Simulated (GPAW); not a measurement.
Two runs on ZnCl2.

The database entry behind the starting cell has ideal inner coordinates that were not refined, so it need not match the best structure at ambient conditions.

The cell holds 3 atoms: 1 Zn and 2 Cl. Cell: a = 3.700 Å, b = 3.700 Å, c = 13.700 Å, α = 90.0°, β = 90.0°, γ = 90.0°. It derives from ZnCl2. Vacuum lies along c.

```
Zn Cl
1.0
     3.70000    0.00000    0.00000
     0.00000    3.70000    0.00000
     0.00000    0.00000   13.70000
Zn Cl
1 2
Direct
  0.50000 0.50000 0.50000
  0.00000 0.50000 0.59735
  0.50000 0.00000 0.40265
```

The first (GPAW, one-shot HSE06 on LDA, PAW, 10×10×1 mesh, static) moved the gap on the mesh from 4.12 eV to 5.91 eV.

**Question.** What gap does the second give (GPAW, G0W0 on LDA, extrapolated in the cutoff, PAW, 10×10×1 mesh, screening to 80 eV, full frequency, Hilbert transform)?

7.73 eV, that is +1.82 eV from the first. The hybrid holds a fixed share of exchange, while G0W0 computes the screening of this system.

These stock PAW sets were not made for GW.

In the G0W0, extrapolated in the cutoff run levels were corrected at 2 k points alone, so a gap called «on the mesh» is the least over those, and an edge elsewhere would be missed.

Measured cost of this study's runs, whether or not they are used above (GPAW, ZnCl2, 3 atoms, k-mesh 10×10×1, cutoff 600 eV), all on 4 MPI ranks of Arm Neoverse V1, shared host:

| run | level | bands | screening cutoff | frequencies | wall time |
| --- | --- | --- | --- | --- | --- |
| SCF | LDA | – | – | – | 19 s |
| states at fixed density | LDA | 314 | – | – | 12 min |
| hybrid levels | HSE06 on LDA | – | – | – | 7.1 s |
| G0W0 | LDA | – | 80 eV | full frequency | 31 min |

Each time is that of one step. Some steps read the files of earlier runs, which need not all be listed here.

[Paths, hosts, dates, memory and timing lines, banners, echoed tables and standing remarks are left out of the program output.]

[Logs are printed without paths, hosts, clocks, repeated set-up lines and the standing remarks that a program may print on its own settings, such as how far it seeks lower states.]

[Runs of the session that timed out or met a known fault of the program may be left out.]

[Hosts, paths, dates, database ids (printed as entryN), source tags and the programs' standing remarks are cut or masked in the printed files.]
